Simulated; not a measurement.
**Collinear magnetic orders of MnSb**

Aim: find out whether MnSb carries moments, and which collinear order costs least.

Method: PBE; plane-wave spin-polarised DFT, collinear, default PAW files, self-consistent single point.

The database entry behind the starting cell differs from later determinations by our own check (a about 0.5 % long), so it need not match the best structure at ambient conditions.

In doubt: couplings from runs with rigid moments are approximate, which bears on exchange couplings and what follows from them.

### 1. The structure

Symmetry: P6_3/mmc, No. 194, hexagonal system. The conventional cell has a = 4.150 Å, b = 4.150 Å, c = 5.780 Å, α = 90.00°, β = 90.00°, γ = 120.00°. Mn has 6 Sb at 2.80 Å and 2 Mn at 2.89 Å nearest. Nearest to Sb lie 6 Mn at 2.80 Å. Farther neighbours are not listed.

### 2. Order 1, typed as ferro ++

The first start has every moment pointing the same way.

Input file input.yaml:

```yaml
crystal:
  lattice:
    - [4.15, 0.0, 0.0]
    - [-2.075, 3.5940054257, 0.0]
    - [0.0, 0.0, 5.78]
  atoms:
    - { symbol: Mn, position: [0.0, 0.0, 0.0], spin: 3.5 }
    - { symbol: Mn, position: [0.0, 0.0, 0.5], spin: 3.5 }
    - { symbol: Sb, position: [0.3333333333, 0.6666666667, 0.25] }
    - { symbol: Sb, position: [0.6666666667, 0.3333333333, 0.75] }
magnetization:
  spin_polarized: true
kpoints:
  mp_grid: { grid: [12, 12, 8] }
hamiltonian:
  xc: pbe
scf:
  occupations: { method: fermi_dirac, width: 0.15 }
  lower_state_search: "off"
checkpoint:
  write: ground.run
  compress: false
  write_wavefunctions: false
  write_every: 100000
```

Launch:

```sh
$ dft run input.yaml --threads 2 --pin off --max-ram 5120MiB --backend cpu --events-out ev --progress --plain --runs-dir out
```

Numbers of over 12 decimals in the logs are rounded to 6 here.

Output:

```text
band count auto-derived: 42 (N_el = 60.0; filled up to band 30; 41 by the electrons, moments and atoms)
Engine: dft, aarch64-unknown-linux-gnu
Pseudopotentials: kind: paw
Pseudopotential: Mn, paw, valence charge 15, recommended cutoff 420 eV (normal), Mn.paw
Pseudopotential: Sb, paw, valence charge 15, recommended cutoff 420 eV (normal), Sb.paw
Functional definition: PBE
  parameter kappa = 0.804
  parameter beta = 0.066725
  exchange = pbe_x(kappa = kappa, mu = beta*pi^2/3)
  correlation = pbe_c(beta = beta)
Crystal: 4 atoms, lattice volume = 86.209 Å³
Basis set: ecut = 420 eV, 1657 PW (Γ)
Bands: 42, of which v1, the nominal top of the filled ones, is band 30 counted from 1 (29 counted from 0)
Symmetry: 24 space group operations
Space group: P63/mmc (ITA 194), of the structure as read, at distance tolerance 4.4e-5 Å
Magnetic group: BNS 194.263 (UNI 1493), of the structure as read, at distance tolerance 4.4e-5 Å
k-points: 95 of 1152
Non-local potential: Mn, projectors of the file, l = 0: 3, l = 1: 2, l = 2: 3, l = 3: 1
Non-local potential: Sb, projectors of the file, l = 0: 2, l = 1: 2, l = 2: 2, l = 3: 2
PAW form: soft (Blöchl's): semilocal exchange-correlation on the pseudo side does not see the compensation charge
PAW one-centre angular grid: Mn, 590 points (default); XC on 64 Gauss nodes
PAW one-centre angular grid: Sb, 590 points (default); XC on 64 Gauss nodes
Initial density: superposition of atomic densities (chi_scale 0.1, normalization cell)
Starting moments: Σ|m| = 7 μB on 2 of 4 sites
Initial wavefunctions: pseudopotential atomic-orbital guess
Functional: x = pbe(κ = 0.804, μ = 0.219515), c = pbe(β = 0.066725)
SCF iter   1: F=—  HF=-20767.504092 eV  |F-HF|=—  |Δ(HF+E_count)|=         —  Δρ=4.45e-2 (↑3.60e-2 ↓4.45e-2)  dr2=7.16e0  dr2_m=8.96e-2  M=5.966 μB ∫|m|=6.722 μB  β_m=0.30  ethr=3.10e-3  ⟨swp⟩=7.8  Hψ=33214  notcnv=0  defer=14
preconditioner: auto → Kerker (q_TF=auto, 2.568 Å⁻¹)  [metal: Δε(μ)=0.004 eV  Ē_g=7.769 eV  σ=0.150 eV  W_gap=0.01  n_scr=22 (ndim 8)  ℏωp=19.6 eV  f_vac=0.000  D(μ)=3.32/eV (n_scr^D=22)]
spin=Collinear: Kerker preconditioning applied to the charge; magnetization (m = ρ↑ − ρ↓) channel mixes plain (no charge-response kernel on spin).
SCF iter   2: F=—  HF=-20766.810971 eV  |F-HF|=—  |Δ(HF+E_count)|=   6.93e-1  Δρ=1.39e-2 (↑1.21e-2 ↓1.39e-2)  dr2=4.94e-1  dr2_m=3.69e-2  M=6.427 μB ∫|m|=7.150 μB  β_m=0.30  ethr=3.10e-3  ⟨swp⟩=2.8  Hψ=13192  notcnv=0  defer=290
Mixer restart at iter 2: flushing history
spin-set hold released at iteration 2 (the charge has settled, or the pull on large starting moments outlasts its swing): the magnetisation degrees of freedom join the quasi-Newton model from the next iteration; the mixer history was flushed
SCF iter   3: F=—  HF=-20766.763964 eV  |F-HF|=—  |Δ(HF+E_count)|=   4.70e-2  Δρ=1.01e-2 (↑8.70e-3 ↓1.01e-2)  dr2=3.67e-1  dr2_m=2.37e-2  M=6.431 μB ∫|m|=7.193 μB  β_m=0.57  ethr=8.23e-4  ⟨swp⟩=2.0  Hψ=9965  notcnv=0  defer=269
SCF iter   4: F=—  HF=-20766.739849 eV  |F-HF|=—  |Δ(HF+E_count)|=   2.41e-2  Δρ=1.03e-2 (↑5.88e-3 ↓1.03e-2)  dr2=1.58e-1  dr2_m=9.04e-3  M=6.565 μB ∫|m|=7.373 μB  β_m=0.55  ethr=6.12e-4  ⟨swp⟩=2.0  Hψ=10318  notcnv=0  defer=269
SCF iter   5: F=—  HF=-20766.722360 eV  |F-HF|=—  |Δ(HF+E_count)|=   1.75e-2  Δρ=4.06e-3 (↑2.43e-3 ↓4.06e-3)  dr2=1.47e-2  dr2_m=6.38e-3  M=6.600 μB ∫|m|=7.459 μB  β_m=0.77  ethr=2.64e-4  ⟨swp⟩=2.2  Hψ=13117  notcnv=0  defer=255
SCF iter   6: F=—  HF=-20766.723281 eV  |F-HF|=—  |Δ(HF+E_count)|=   9.21e-4  Δρ=1.52e-3 (↑1.52e-3 ↓8.97e-4)  dr2=5.11e-3  dr2_m=9.53e-5  M=6.633 μB ∫|m|=7.511 μB  β_m=0.89  ethr=2.45e-5  ⟨swp⟩=1.7  Hψ=9471  notcnv=0  defer=249
SCF iter   7: F=—  HF=-20766.723134 eV  |F-HF|=—  |Δ(HF+E_count)|=   1.47e-4  Δρ=4.77e-4 (↑4.77e-4 ↓4.37e-4)  dr2=7.94e-4  dr2_m=3.02e-6  M=6.642 μB ∫|m|=7.520 μB  β_m=0.94  ethr=8.51e-6  ⟨swp⟩=1.1  Hψ=7758  notcnv=0  defer=247
SCF iter   8: F=—  HF=-20766.723135 eV  |F-HF|=—  |Δ(HF+E_count)|=   1.35e-6  Δρ=2.25e-4 (↑2.25e-4 ↓1.81e-4)  dr2=1.34e-4  dr2_m=8.29e-7  M=6.647 μB ∫|m|=7.524 μB  β_m=0.97  ethr=1.32e-6  ⟨swp⟩=2.1  Hψ=9621  notcnv=0  defer=247
SCF iter   9: F=—  HF=-20766.723136 eV  |F-HF|=—  |Δ(HF+E_count)|=   6.82e-7  Δρ=3.56e-5 (↑2.91e-5 ↓3.56e-5)  dr2=2.87e-6  dr2_m=4.80e-7  M=6.645 μB ∫|m|=7.523 μB  β_m=0.98  ethr=2.23e-7  ⟨swp⟩=1.9  Hψ=8901  notcnv=0  defer=247
SCF iter  10: F=—  HF=-20766.723144 eV  |F-HF|=—  |Δ(HF+E_count)|=   7.87e-6  Δρ=1.97e-5 (↑6.36e-6 ↓1.97e-5)  dr2=7.32e-7  dr2_m=6.96e-8  M=6.644 μB ∫|m|=7.522 μB  β_m=0.99  ethr=4.79e-9  ⟨swp⟩=2.0  Hψ=10073  notcnv=0  defer=247
SCF iter  11: F=-20766.723144 eV  HF=-20766.723144 eV  |F-HF|=2.80e-10  |Δ(HF+E_count)|=   3.67e-8  Δρ=2.30e-6 (↑1.35e-6 ↓2.30e-6)  dr2=1.07e-8  dr2_m=8.31e-10  M=6.644 μB ∫|m|=7.522 μB  ethr=1.67e-10  ⟨swp⟩=2.0  Hψ=20797  notcnv=0
SCF 1 converged in 11 iterations: F = -20766.723144 eV  dr2 = 1.07e-8
  greatest PAW one-centre occupation: 1.002 electrons in one spin orbital (limit 2), on the Mn atom at site 1 (counted from 0), in its partial waves of l = 1
SCF converged after 11 iterations
Magnetization: 6.6445 μB (33.3222 up, 26.6778 down)
Absolute magnetization: 7.5291 μB (∫|ρ↑−ρ↓|, with the PAW one-centre terms)
Spin contamination: 0.3303 ħ² per cell (⟨S²⟩ above its minimum at these occupations)
Per-site moments (μB) at R_I (Å): [(3.406455, 1.154179), (3.406455, 1.154179), (-0.125618, 1.154179), (-0.125618, 1.154179)]
Free energy (F): -20766.723144 eV
Harris-Foulkes:  -20766.723144 eV  (|F-HF|=2.80e-10)
Internal energy: -20766.539508 eV  (E = F + TS)
E sigma→0 (E₀):  -20766.631326 eV
Entropy (-TS):   -0.183636 eV (-45.909 meV/atom)
Fermi energy:    12.056086 eV
--- Per-component energies (eV) ---
  E_band       = -837.141356
  E_kinetic    = 1019.504129
  E_local      = -7410.955097  (includes V_loc(G=0)·N_el)
  E_nonlocal   = 1222.157445
  E_hartree    = 3208.397491
  E_xc         = -501.044675
  E_vxc        = -479.375249  (∫ρ·V_xc dr)
  E_paw        = -11762.424081  (= ΣΔE_a)
  E_vpaw       = -1605.263757  (= ΣTr[D̂ρ^β])
  E_aug_tail   = -0.000022  (compensation charges beyond the density's cutoff)
  E_ewald      = -6542.174698
  E_smearing   = -0.183636  (= −TS)
  E_closure    = -0.000000  (closes the sum)
  Σ components = -20766.723144   (vs F -20766.723144, Δ=0.00e0)
```

Wall time 40 s (2 threads of Arm Neoverse N1, shared host); peak memory 0.68 GiB.

In the SCF lines HF is the Harris–Foulkes energy and dr2 the Hartree energy of the density residual, in eV; the loop may stop once dr2 is under the threshold and the program's other checks hold. Hψ counts applications of the Hamiltonian.

Site moment by atom:

```csv
atom,site moment (μB)
Mn1,3.41
Mn2,3.41
Sb3,-0.13
Sb4,-0.13
```

The run ends ferromagnetic, with moments up to 3.41 μB.

### 3. Run 2 (antiferro +−)

Opposed moments come next; the k mesh has the same density, so that energies compare.

Changes to input.yaml since step 2:

```diff
@@ -7,3 +7,3 @@
     - { symbol: Mn, position: [0.0, 0.0, 0.0], spin: 3.5 }
-    - { symbol: Mn, position: [0.0, 0.0, 0.5], spin: 3.5 }
+    - { symbol: Mn, position: [0.0, 0.0, 0.5], spin: -3.5 }
     - { symbol: Sb, position: [0.3333333333, 0.6666666667, 0.25] }
```

Output:

```text
[...]
Crystal: 4 atoms, lattice volume = 86.209 Å³
Basis set: ecut = 420 eV, 1657 PW (Γ)
Bands: 42, of which v1, the nominal top of the filled ones, is band 30 counted from 1 (29 counted from 0)
Symmetry: 12 space group operations
[...]
k-points: 131 of 1152
[...]
Starting moments: Σ|m| = 7 μB on 2 of 4 sites
Starting magnetic order: altermagnet, g-wave, bulk spin-momentum locking; spin-degenerate planes through Γ normal to [0 0 1], [1 -1 0], [1 2 0], [2 1 0] of the run's lattice
[...]
SCF iter   1: F=—  HF=-20767.311408 eV  |F-HF|=—  |Δ(HF+E_count)|=         —  Δρ=4.09e-2 (↑4.09e-2 ↓4.09e-2)  dr2=7.23e0  dr2_m=9.59e-2  M=-0.000 μB ∫|m|=6.549 μB  β_m=0.30  ethr=3.10e-3  ⟨swp⟩=6.4  Hψ=44250  notcnv=0  defer=228
[...]
SCF iter  12: F=-20766.543919 eV  HF=-20766.543919 eV  |F-HF|=4.25e-9  |Δ(HF+E_count)|=   1.94e-8  Δρ=3.29e-6 (↑2.53e-6 ↓3.29e-6)  dr2=2.22e-8  dr2_m=3.17e-9  M=0.000 μB ∫|m|=7.208 μB  ethr=1.67e-10  ⟨swp⟩=2.0  Hψ=29128  notcnv=0
SCF 1 converged in 12 iterations: F = -20766.543919 eV  dr2 = 2.22e-8
[...]
SCF converged after 12 iterations
Magnetization: 0.0000 μB (30.0000 up, 30.0000 down)
Absolute magnetization: 7.2131 μB (∫|ρ↑−ρ↓|, with the PAW one-centre terms)
[...]
Per-site moments (μB) at R_I (Å): [(3.331532, 1.154179), (-3.331529, 1.154179), (3.1747056277135894e-7, 1.154179), (3.1747056279154596e-7, 1.154179)]
Free energy (F): -20766.543919 eV
[...]
Internal energy: -20766.286534 eV  (E = F + TS)
E sigma→0 (E₀):  -20766.415226 eV
Entropy (-TS):   -0.257385 eV (-64.346 meV/atom)
Fermi energy:    12.031597 eV
[...]
```

Elapsed: 58 s, on 2 threads; peak memory 0.83 GiB; 1.9 min of CPU time.

Site moment by atom:

```csv
atom,site moment (μB)
Mn1,3.33
Mn2,-3.33
Sb3,0.00
Sb4,0.00
```

The run ends antiferromagnetic, with moments up to 3.33 μB, 44.8 meV an atom above the first run in free energy.

### 4. Order 3, typed as antiferro q=(0,1/2,0) +−+−

Wavevectors q are in fractions of the reciprocal vectors of the first cell as typed.

The cell is doubled to 8 atoms to hold this order.

input.yaml, the sections that differ from step 3:

```yaml
crystal:
  lattice:
    - [4.15, 0.0, 0.0]
    - [-4.15, 7.1880108514, 0.0]
    - [0.0, 0.0, 5.78]
  atoms:
    - { symbol: Mn, position: [0.0, 0.0, 0.0], spin: 3.5 }
    - { symbol: Mn, position: [0.0, 0.5, 0.0], spin: -3.5 }
    - { symbol: Mn, position: [0.0, 0.0, 0.5], spin: 3.5 }
    - { symbol: Mn, position: [0.0, 0.5, 0.5], spin: -3.5 }
    - { symbol: Sb, position: [0.3333333333, 0.3333333334, 0.25] }
    - { symbol: Sb, position: [0.3333333333, 0.8333333333, 0.25] }
    - { symbol: Sb, position: [0.6666666667, 0.1666666666, 0.75] }
    - { symbol: Sb, position: [0.6666666667, 0.6666666666, 0.75] }
kpoints:
  mp_grid: { grid: [12, 6, 8] }
# magnetization, hamiltonian, scf, checkpoint: as in step 3
```

Output:

```text
[...]
Crystal: 8 atoms, lattice volume = 172.419 Å³
Basis set: ecut = 420 eV, 3343 PW (Γ)
Bands: 82, of which v1, the nominal top of the filled ones, is band 60 counted from 1 (59 counted from 0)
Symmetry: 8 space group operations
[...]
k-points: 125 of 576
[...]
Starting moments: Σ|m| = 14 μB on 4 of 8 sites
[...]
Per-site moments (μB) at R_I (Å): [(3.238335, 1.154179), (-3.238331, 1.154179), (3.238335, 1.154179), (-3.238331, 1.154179), (0.031851, 1.154179), (-0.031852, 1.154179), (-0.031852, 1.154179), (0.031851, 1.154179)]
Free energy (F): -41533.119961 eV
[...]
Internal energy: -41532.679757 eV  (E = F + TS)
E sigma→0 (E₀):  -41532.899859 eV
Entropy (-TS):   -0.440205 eV (-55.026 meV/atom)
Fermi energy:    11.953865 eV
[...]
[key lines of the parts left out:]
SCF converged after 12 iterations
Magnetization: 0.0000 μB (60.0000 up, 60.0000 down)
```

The job ended after 4.1 min (2 threads; peak memory 2.1 GiB).

Site moment by atom:

```csv
atom,site moment (μB)
Mn1,3.24
Mn2,-3.24
Mn3,3.24
Mn4,-3.24
Sb5,0.03
Sb6,-0.03
Sb7,-0.03
Sb8,0.03
```

The run ends antiferromagnetic, with moments up to 3.24 μB, 40.8 meV an atom above the first run in free energy.

### 5. Order 4, typed as antiferro q=(0,1/2,0) +−−+

A self-consistent run from these starting moments shows which magnetic state they lead to.

This order needs a doubled cell of 8 atoms.

Changes to input.yaml since step 4:

```diff
@@ -8,4 +8,4 @@
     - { symbol: Mn, position: [0.0, 0.5, 0.0], spin: -3.5 }
-    - { symbol: Mn, position: [0.0, 0.0, 0.5], spin: 3.5 }
-    - { symbol: Mn, position: [0.0, 0.5, 0.5], spin: -3.5 }
+    - { symbol: Mn, position: [0.0, 0.0, 0.5], spin: -3.5 }
+    - { symbol: Mn, position: [0.0, 0.5, 0.5], spin: 3.5 }
     - { symbol: Sb, position: [0.3333333333, 0.3333333334, 0.25] }
```

Output:

```text
[...]
Crystal: 8 atoms, lattice volume = 172.419 Å³
Basis set: ecut = 420 eV, 3343 PW (Γ)
Bands: 82, of which v1, the nominal top of the filled ones, is band 60 counted from 1 (59 counted from 0)
Symmetry: 8 space group operations
[...]
k-points: 125 of 576
[...]
Starting moments: Σ|m| = 14 μB on 4 of 8 sites
[...]
Free energy (F): -41533.099414 eV
[...]
Internal energy: -41532.663099 eV  (E = F + TS)
E sigma→0 (E₀):  -41532.881256 eV
Entropy (-TS):   -0.436314 eV (-54.539 meV/atom)
Fermi energy:    12.043051 eV
[...]
[key lines of the parts left out:]
SCF converged after 11 iterations
Magnetization: 0.0000 μB (60.0000 up, 60.0000 down)
```

The job ended after 2 min (2 threads; peak memory 1.9 GiB; 3.9 min of CPU time).

The run ends antiferromagnetic, with moments up to 3.37 μB, 43.4 meV an atom above the first run in free energy.

### 6. Run 5 (antiferro q=(0,1/2,1/2) +−+−)

A self-consistent run from these starting moments shows which magnetic state they lead to.

This order needs a doubled cell of 8 atoms.

This run holds the same structure in another cell (c 5.780 → 7.116 Å, α 90.0 → 54.3°, β 90.0 → 107.0°).

input.yaml, the sections that differ from step 5:

```yaml
crystal:
  lattice:
    - [4.15, 0.0, 0.0]
    - [-4.15, 7.1880108514, 0.0]
    - [-2.075, 3.5940054257, 5.78]
  atoms:
    - { symbol: Mn, position: [0.0, 0.0, 0.0], spin: 3.5 }
    - { symbol: Mn, position: [0.0, 0.5, 0.0], spin: -3.5 }
    - { symbol: Mn, position: [0.0, 0.75, 0.5], spin: 3.5 }
    - { symbol: Mn, position: [0.0, 0.25, 0.5], spin: -3.5 }
    - { symbol: Sb, position: [0.3333333333, 0.2083333333, 0.25] }
    - { symbol: Sb, position: [0.3333333333, 0.7083333333, 0.25] }
    - { symbol: Sb, position: [0.6666666667, 0.7916666666, 0.75] }
    - { symbol: Sb, position: [0.6666666667, 0.2916666666, 0.75] }
kpoints:
  mp_grid: { grid: [14, 7, 14] }
# magnetization, hamiltonian, scf, checkpoint: as in step 5
```

Output:

```text
[...]
Crystal: 8 atoms, lattice volume = 172.419 Å³
Basis set: ecut = 420 eV, 3353 PW (Γ)
Bands: 82, of which v1, the nominal top of the filled ones, is band 60 counted from 1 (59 counted from 0)
Symmetry: 4 space group operations
[...]
k-points: 228 of 1372 (time reversal used)
[...]
Starting moments: Σ|m| = 14 μB on 4 of 8 sites
[...]
Per-site moments (μB) at R_I (Å): [(3.297534, 1.154179), (-3.297534, 1.154179), (3.297534, 1.154179), (-3.297534, 1.154179), (0.034871, 1.154179), (-0.034871, 1.154179), (8.939489441498585e-17, 1.154179), (1.1979134815415233e-16, 1.154179)]
Free energy (F): -41533.058592 eV
[...]
Internal energy: -41532.580112 eV  (E = F + TS)
E sigma→0 (E₀):  -41532.819352 eV
Entropy (-TS):   -0.478479 eV (-59.810 meV/atom)
Fermi energy:    11.976706 eV
[...]
[key lines of the parts left out:]
SCF converged after 11 iterations
Magnetization: 0.0000 μB (60.0000 up, 60.0000 down)
```

It took 4.9 min on 2 threads; peak memory 3.1 GiB.

The run ends antiferromagnetic, with moments up to 3.30 μB, 48.5 meV an atom above the first run in free energy.

### 7. Order 6, typed as antiferro q=(0,0,1/2) +−+−

The cell is doubled to 8 atoms to hold this order.

This run holds the same structure in another cell (b 8.300 → 4.150 Å, c 7.116 → 11.560 Å, α 54.3 → 90.0°, β 107.0 → 90.0°).

input.yaml, the sections that differ from step 6:

```yaml
crystal:
  lattice:
    - [4.15, 0.0, 0.0]
    - [-2.075, 3.5940054257, 0.0]
    - [0.0, 0.0, 11.56]
  atoms:
    - { symbol: Mn, position: [0.0, 0.0, 0.0], spin: 3.5 }
    - { symbol: Mn, position: [0.0, 0.0, 0.5], spin: -3.5 }
    - { symbol: Mn, position: [0.0, 0.0, 0.25], spin: 3.5 }
    - { symbol: Mn, position: [0.0, 0.0, 0.75], spin: -3.5 }
    - { symbol: Sb, position: [0.3333333333, 0.6666666667, 0.125] }
    - { symbol: Sb, position: [0.3333333333, 0.6666666667, 0.625] }
    - { symbol: Sb, position: [0.6666666667, 0.3333333333, 0.375] }
    - { symbol: Sb, position: [0.6666666667, 0.3333333333, 0.875] }
kpoints:
  mp_grid: { grid: [12, 12, 4] }
# magnetization, hamiltonian, scf, checkpoint: as in step 6
```

Output:

```text
[...]
Crystal: 8 atoms, lattice volume = 172.419 Å³
Basis set: ecut = 420 eV, 3345 PW (Γ)
Bands: 82, of which v1, the nominal top of the filled ones, is band 60 counted from 1 (59 counted from 0)
Symmetry: 12 space group operations
[...]
k-points: 57 of 576 (time reversal used)
[...]
Starting moments: Σ|m| = 14 μB on 4 of 8 sites
[...]
Per-site moments (μB) at R_I (Å): [(3.342245, 1.154179), (-3.342245, 1.154179), (3.342245, 1.154179), (-3.342245, 1.154179), (-0.120197, 1.154179), (0.120197, 1.154179), (-4.392596401954198e-16, 1.154179), (5.468849748222174e-16, 1.154179)]
Free energy (F): -41533.288558 eV
[...]
Internal energy: -41532.863940 eV  (E = F + TS)
E sigma→0 (E₀):  -41533.076249 eV
Entropy (-TS):   -0.424618 eV (-53.077 meV/atom)
Fermi energy:    12.063692 eV
[...]
[key lines of the parts left out:]
SCF converged after 11 iterations
Magnetization: 0.0000 μB (60.0000 up, 60.0000 down)
```

Run time: 85 s. Hardware: 2 threads; peak memory 1.1 GiB.

The run ends antiferromagnetic, with moments up to 3.34 μB, 19.7 meV an atom above the first run in free energy.

### 8. The states side by side

Lowest of the starts tried; no proof of the ground state. Ranking, by row:

```csv
typed order,final state,order kept,energy over the lowest (meV an atom),energy (meV a magnetic atom),largest moment (μB),net moment (μB a cell),atoms
ferro ++,ferromagnetic,yes,0,0,3.406,6.644,4
"antiferro q=(0,0,1/2) +-+-",antiferromagnetic,yes,19.72,39.43,3.342,0,8
"antiferro q=(0,1/2,0) +-+-",antiferromagnetic,yes,40.79,81.58,3.238,0,8
"antiferro q=(0,1/2,0) +--+",antiferromagnetic,yes,43.36,86.72,3.371,0,8
antiferro +-,antiferromagnetic,yes,44.81,89.61,3.332,0,4
"antiferro q=(0,1/2,1/2) +-+-",antiferromagnetic,yes,48.46,96.92,3.298,0,8
```

### 9. Check by the couplings

Couplings from a run on the lowest state (rigid moments), the nearest shells, then any above a tenth of the largest J:

```csv
pair,distance (Å),mean J (meV),range within the shell (meV)
Mn–Mn,2.89,14.4,0
Mn–Mn,4.15,4.84,0
Mn–Mn,5.06,0.473,0
Mn–Mn,5.78,-3.43,0
Mn–Mn,7.12,0.0664,0
Mn–Mn,7.19,-0.473,0
Mn–Mn,7.75,1.32,0
Mn–Mn,8.30,0.171,0
```

With E = −Σ J e·e over ordered pairs, summed pair by pair out to 11.35 Å, the orders cost (meV a magnetic atom):

```csv
typed order,self-consistent,from the couplings
ferro ++,0.0,0.0
"antiferro q=(0,0,1/2) +-+-",39.4,58.0
"antiferro q=(0,1/2,0) +-+-",81.6,76.2
"antiferro q=(0,1/2,0) +--+",86.7,112.4
antiferro +-,89.6,90.0
"antiferro q=(0,1/2,1/2) +-+-",96.9,78.4
```

### 10. Results

```json
{
 "lowest state found": "ferromagnetic (typed ferro ++)",
 "largest site moment in that state": "3.41 μB",
 "net moment a cell in that state": "6.64 μB",
 "next state": "antiferromagnetic, 39.4 meV a magnetic atom higher"
}
```

**Reading.** Of the runs that finished, the ferromagnetic state from the start «ferro ++» lies lowest, with moments up to 3.41 μB, 39 meV a magnetic atom below the next, an antiferromagnetic state. The moments on Mn change by no more than 5 % between the orders, so they keep their size. The couplings rank the orders otherwise than the self-consistent runs; why was not tested. These are free energies at a smearing of 0.15 eV; extrapolated to zero width the step to the next state is 46.6 meV a magnetic atom.

Caveats: The k meshes of the cells are not all equivalent, which blurs small differences. Only free energies at a smearing of 0.15 eV are compared; with states at the Fermi level the differences shift at zero width. Only 6 distinct collinear end states were compared; further patterns, canted and longer-period orders are not in the ranking. The cell is a database entry; whether it is the phase that this substance takes at low temperature was not checked, so the results belong to this structure alone. The program's own search for lower states was off in the run that this rests on.

[Logs and program files are shortened in this print: banners, set-up blocks, solver, clock and traceback lines can be left out without a mark of their own.]

[Logs are printed without paths, hosts, clocks, repeated set-up lines and the standing remarks that a program may print on its own settings, such as how far it seeks lower states.]

[Hosts, paths, dates, database ids (printed as entryN), source tags and the programs' standing remarks are cut or masked in the printed files.]

[Where a cell is said to come from a database of computed structures, the database is the Materials Project.]
